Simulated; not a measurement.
**NaH (Fm-3m): refractive index against wavelength**

The refractive index of NaH (Fm-3m) below the direct gap (4.56 eV on the mesh) is read from one computed spectrum, n = √(Re ε).

Cell: a, b, c = 3.451, 3.451, 3.451 Å (primitive vectors), 2 atoms.

Method: PBE, independent particles, k-mesh 12×12×12 with interpolation inside its cells, Gaussian parameter 0.15 eV.

Launch of the response step: `dft run input.yaml --threads 4 --pin off --max-ram 8192MiB --backend cpu --events-out ev --progress --plain --runs-dir out`. The run took 2 s, on 4 threads of Arm Neoverse V1 (shared host).

```
wavelength (nm)  photon energy E (eV)       n
           1064                 1.165  1.8058
            850                 1.459  1.8212
            700                 1.771  1.8425
            633                 1.959  1.8581
            532                 2.331  1.8967
            450                 2.755  1.9569
            405                 3.061       ?
```

In the single-oscillator model n² − 1 = E₀E_d/(E₀² − E²), so 1/(n² − 1) = E₀/E_d − E²/(E₀E_d) is linear in E².

Working, on the rows shown:

| x = E² (eV²) | y = 1/(n² − 1) |
| --- | --- |
| 1.35784 | 0.442299 |
| 2.12762 | 0.431636 |
| 3.13716 | 0.41757 |
| 3.83641 | 0.407741 |
| 5.43137 | 0.38499 |
| 7.59115 | 0.353425 |

Means: x̄ = 3.9136, ȳ = 0.40628. Σ(x − x̄)(y − ȳ) = -0.3729, Σ(x − x̄)² = 26.16. Slope = -0.3729 / 26.16 = -0.01426; intercept = ȳ − slope · x̄ = 0.46207. Turned back into n, the line misses the rows shown by at most 0.00087.

**Question.** Fill in the last column of the withheld row.

**Answer.** At x = 9.3718 the line gives y = 0.32847, that is 2.0111. The run gave 2.0153, so the extrapolation is off by 0.0042, 2 % of the range in the table.

Refitted with all rows, the slope is -0.01442 and the intercept 0.46258. These give E₀ = √(intercept/−slope) = 5.66 eV and E_d = E₀/intercept = 12.2 eV; E₀ is 1.2 times the direct gap. The electronic limit at long wavelengths, without lattice vibrations, is n = √(1 + 1/intercept) = 1.778. Excitons are left out and so are local fields; PBE gaps are as a rule too small.

[Logs are printed without paths, hosts, clocks, repeated set-up lines and the standing remarks that a program may print on its own settings, such as how far it seeks lower states.]
